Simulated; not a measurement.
**Optical spectrum of Nb, level by level**

Settings are changed, step by step, from a base run on Nb. The cell comes from an older database entry, whose edges can differ from later determinations, mostly by under a per cent.

Main program and level: unnamed code; DFT, PBE, plane-wave PAW, default files, scalar-relativistic, independent-particle optical response without local fields.

This is a report of a sequence of runs, with most program output left out.

The database entry behind the starting cell differs from later determinations by our own check (about 0.8 % long, hydrogen-cycled sample), so it need not match the best structure at ambient conditions.

## Step 1: Set-up

It takes space group Im-3m (No. 229, cubic). The conventional cell has a = 3.328 Å, b = 3.328 Å, c = 3.328 Å, α = 90.00°, β = 90.00°, γ = 90.00°. Nearest to Nb lie 8 Nb at 2.88 Å.

## Step 2: Spectrum

The spectrum is a sum over vertical transitions between filled and empty bands at the fixed density, so many empty bands are needed.

The input, input.yaml:

```yaml
crystal:
  lattice:
    - [-1.66395, 1.66395, 1.66395]
    - [1.66395, -1.66395, 1.66395]
    - [1.66395, 1.66395, -1.66395]
  atoms:
    - { symbol: Nb, position: [0.0, 0.0, 0.0] }
kpoints:
  mp_grid: { grid: [12, 12, 12] }
scf:
  occupations: { method: fermi_dirac, width: 0.05 }
hamiltonian:
  xc: pbe
  pseudopotentials: { kind: paw }
output:
  optics:
    e_range: [0, 20]
    de: 0.05
    sigma: 0.1
    drude_damping: 0.1
    nscf_kmesh: { grid: [14, 14, 14] }
    bands: { spectra_wanted_up_to: 20 }
```

The run is started by

```bash
$ dft run input.yaml --threads 4 --pin off --max-ram 8192MiB --backend cpu --events-out ev --progress --plain --runs-dir out
```

Wall time 5.5 s (4 threads of Arm Neoverse V1, shared host); peak memory 0.81 GiB; 19 s of CPU time.

Numbers from this step:

| Property | Result |
| --- | --- |
| main peak of the optical conductivity above 1 eV, first axis | 4.302 eV |
| Drude plasma energy, first axis | 8.889 eV |
| bands summed | 20 |
| spectra valid up to | 30.72 eV |
| program's estimate of the k-sum error in Im epsilon | 0.21 % |
| electrons in the f-sum | 10.89 |

The Im ε, any direction has structure finer than the step of the table below, so its rows give means over 1 eV, whole bins alone (the curve runs from 0.3 to 20 eV). Peaks (eV: height): 2.4: 26.0, 4.3: 33.0.

The Im ε, any direction by photon energy; means over each step:

```csv
photon energy (eV),"Im ε, any direction"
1,24.3
2,22.4
3,18.5
4,22.4
5,12.7
6,4.87
7,3.48
8,1.97
9,0.957
10,1.73
11,2.24
12,2.14
13,2.12
14,2.86
15,2.42
16,1.59
17,0.607
18,0.496
19,0.650
```

## Step 3: Functional LDA

The cell stays as it is, so only the potential changes with the functional.

This step: DFT, LDA, plane-wave PAW, default files, scalar-relativistic, independent-particle optical response without local fields.

input.yaml, as its differences from that of step 2:

```diff
@@ -12,3 +12,3 @@
 hamiltonian:
-  xc: pbe
+  xc: lda
   pseudopotentials: { kind: paw }
```

Wall time 5.5 s (4 threads); peak memory 0.81 GiB.

Numbers from this step:

```
main peak of the optical conductivity above 1 eV, first axis : 4.266 eV
Drude plasma energy, first axis                              : 8.927 eV
spectra valid up to                                          : 30.62 eV
program's estimate of the k-sum error in Im epsilon          : 0.22 %
electrons in the f-sum                                       : 10.90
```

The Im ε has structure finer than the step of the table below, so its rows give means over 1 eV, whole bins alone (the curve runs from 0.3 to 20 eV). Peaks (eV: height): base run 2.4: 26.0, 4.3: 33.0; functional LDA 2.4: 26.6, 4.2: 33.2.

The runs together. The Im ε by photon energy; means over each step:

```csv
photon energy (eV),base run,functional LDA
1,24.3,24.8
2,22.4,23.1
3,18.5,18.5
4,22.4,22.9
5,12.7,12.4
6,4.87,4.77
7,3.48,3.53
8,1.97,1.89
9,0.957,0.939
10,1.73,1.91
11,2.24,2.20
12,2.14,2.05
13,2.12,1.99
14,2.86,2.78
15,2.42,2.42
16,1.59,1.65
17,0.607,0.619
18,0.496,0.493
19,0.650,0.652
```

The conductivity's main peak above 1 eV goes from 4.30 to 4.27 eV and the Drude plasma energy along the first axis goes from 8.89 to 8.93 eV, at about the same cost.

## Step 4: Functional r2SCAN

r2SCAN is a meta-GGA; through the kinetic-energy density it tends to open gaps somewhat over a GGA.

This step: DFT, r2SCAN, plane-wave PAW, default files, scalar-relativistic, independent-particle optical response without local fields.

input.yaml, as its differences from that of step 3:

```diff
@@ -12,3 +12,3 @@
 hamiltonian:
-  xc: lda
+  xc: r2scan
   pseudopotentials: { kind: paw }
```

The job ended after 8.8 s (4 threads; peak memory 0.86 GiB; 32 s of CPU time).

Numbers from this step:

- main peak of the optical conductivity above 1 eV, first axis: 4.640 eV
- Drude plasma energy, first axis: 9.013 eV
- spectra valid up to: 32.34 eV
- program's estimate of the k-sum error in Im epsilon: 0.2 %
- electrons in the f-sum: 11.39

The Im ε has structure finer than the step of the table below, so its rows give means over 0.5 eV, whole bins alone (the curve runs from 0.3 to 20 eV). Peaks (eV: height): base run 2.40: 26.0, 4.30: 33.0; functional r2SCAN 2.60: 23.2, 4.65: 30.8.

The runs together. The Im ε by photon energy; means over each step:

```csv
photon energy (eV),base run,functional r2SCAN
1.0,19.2,17.3
1.5,19.5,15.6
2.0,22.2,18.1
2.5,23.9,21.9
3.0,17.7,18.6
3.5,16.2,15.1
4.0,21.7,15.4
4.5,24.9,25.1
5.0,11.5,18.1
5.5,7.48,8.89
6.0,4.48,6.46
6.5,3.28,3.97
7.0,3.12,2.88
7.5,3.84,2.79
8.0,1.83,3.82
8.5,1.20,1.85
9.0,0.931,1.22
9.5,0.867,0.952
10.0,2.01,0.849
10.5,2.11,0.997
11.0,2.17,2.32
11.5,2.39,2.22
12.0,2.12,2.41
12.5,1.94,2.28
13.0,2.07,2.06
13.5,2.54,2.11
14.0,2.99,2.59
14.5,2.69,2.95
15.0,2.52,2.85
15.5,1.87,2.57
16.0,1.87,2.09
16.5,0.805,1.86
17.0,0.615,1.08
17.5,0.504,0.614
18.0,0.470,0.555
18.5,0.621,0.462
19.0,0.688,0.468
19.5,0.539,0.633
```

The conductivity's main peak above 1 eV goes from 4.30 to 4.64 eV and the Drude plasma energy along the first axis goes from 8.89 to 9.01 eV, at 1.6 times the base run's time.

## Step 5: Spin-orbit coupling

Spin-orbit coupling splits p, d and f bands, most on heavy atoms, and doubles the states to solve for.

This step: DFT, PBE, plane-wave PAW, default files, with spin-orbit coupling, independent-particle optical response without local fields.

input.yaml, as its differences from that of step 4:

```diff
@@ -12,4 +12,7 @@
 hamiltonian:
-  xc: r2scan
-  pseudopotentials: { kind: paw }
+  xc: pbe
+  pseudopotentials: { kind: paw_fr }
+magnetization:
+  noncollinear: true
+  spin_orbit: true
 output:
```

Elapsed: 29 s, on 4 threads; peak memory 1.2 GiB; 1.9 min of CPU time.

This step gave:

```
main peak of the optical conductivity above 1 eV, first axis : 4.309 eV
Drude plasma energy, first axis                              : 8.870 eV
bands summed                                                 : 40
spectra valid up to                                          : 30.69 eV
program's estimate of the k-sum error in Im epsilon          : 0.22 %
electrons in the f-sum                                       : 10.90
```

The Im ε has structure finer than the step of the table below, so its rows give means over 0.5 eV, whole bins alone (the curve runs from 0.3 to 20 eV). Peaks (eV: height): base run 2.40: 26.0, 4.30: 33.0; spin-orbit coupling 2.40: 25.9, 4.30: 33.0.

The runs together. The Im ε by photon energy; means over each step:

```csv
photon energy (eV),base run,spin-orbit coupling
1.0,19.2,19.1
1.5,19.5,19.4
2.0,22.2,22.1
2.5,23.9,24.0
3.0,17.7,17.8
3.5,16.2,16.2
4.0,21.7,21.4
4.5,24.9,25.0
5.0,11.5,11.5
5.5,7.48,7.52
6.0,4.48,4.50
6.5,3.28,3.30
7.0,3.12,3.06
7.5,3.84,3.88
8.0,1.83,1.84
8.5,1.20,1.20
9.0,0.931,0.934
9.5,0.867,0.868
10.0,2.01,2.00
10.5,2.11,2.10
11.0,2.17,2.17
11.5,2.39,2.39
12.0,2.12,2.13
12.5,1.94,1.93
13.0,2.07,2.08
13.5,2.54,2.55
14.0,2.99,2.99
14.5,2.69,2.68
15.0,2.52,2.52
15.5,1.87,1.87
16.0,1.87,1.87
16.5,0.805,0.812
17.0,0.615,0.620
17.5,0.504,0.508
18.0,0.470,0.472
18.5,0.621,0.619
19.0,0.688,0.689
19.5,0.539,0.540
```

The conductivity's main peak above 1 eV hardly moves (4.302 to 4.309 eV) and the Drude plasma energy along the first axis goes from 8.89 to 8.87 eV, at 5.3 times the base run's time.

## Step 6: Cost and result

Times are for 4 threads of Arm Neoverse V1, shared host. The runs compared:

```csv
no.,run,"main peak of the optical conductivity above 1 eV, first axis (eV)","Drude plasma energy, first axis (eV)",time,memory (GiB)
1,spectrum,4.302,8.889,5.5 s,0.81
2,functional LDA,4.266,8.927,5.5 s,0.81
3,functional r2SCAN,4.640,9.013,8.8 s,0.86
4,spin-orbit coupling,4.309,8.870,29 s,1.2
```

## Step 7: Summary of results

```
main peak of the optical conductivity above 1 eV, first axis : 4.30 eV
Drude plasma energy, first axis                              : 8.89 eV
```

**Reading.** The Drude plasma energy along the first axis moves most in “functional r2SCAN” (+1 %). It changes by under 1 % in “functional LDA” and “spin-orbit coupling”. Along x the bare Drude plasma energy is 8.9 eV; Re ε first rises through zero at 2.10 eV, far lower, because interband transitions screen the carriers. Im ε is 23 there, so the loss peak at that energy is weak. In the base run ε includes the program's bounded estimate of what the bands above those summed add. The carriers' damping of 0.1 eV is typed, not computed; at 0.8 eV the carriers give 69 % of Im ε along the first axis; the rest comes from the sum over bands, which at low energy also holds close bands and the noise of the mesh. The Fermi-Dirac width of 0.05 eV acts as an electron temperature of 580 K in the carriers' term.

[Logs are printed without paths, hosts, clocks, repeated set-up lines and the standing remarks that a program may print on its own settings, such as how far it seeks lower states.]

[Hosts, paths, dates, database ids (printed as entryN), source tags and the programs' standing remarks are cut or masked in the printed files.]
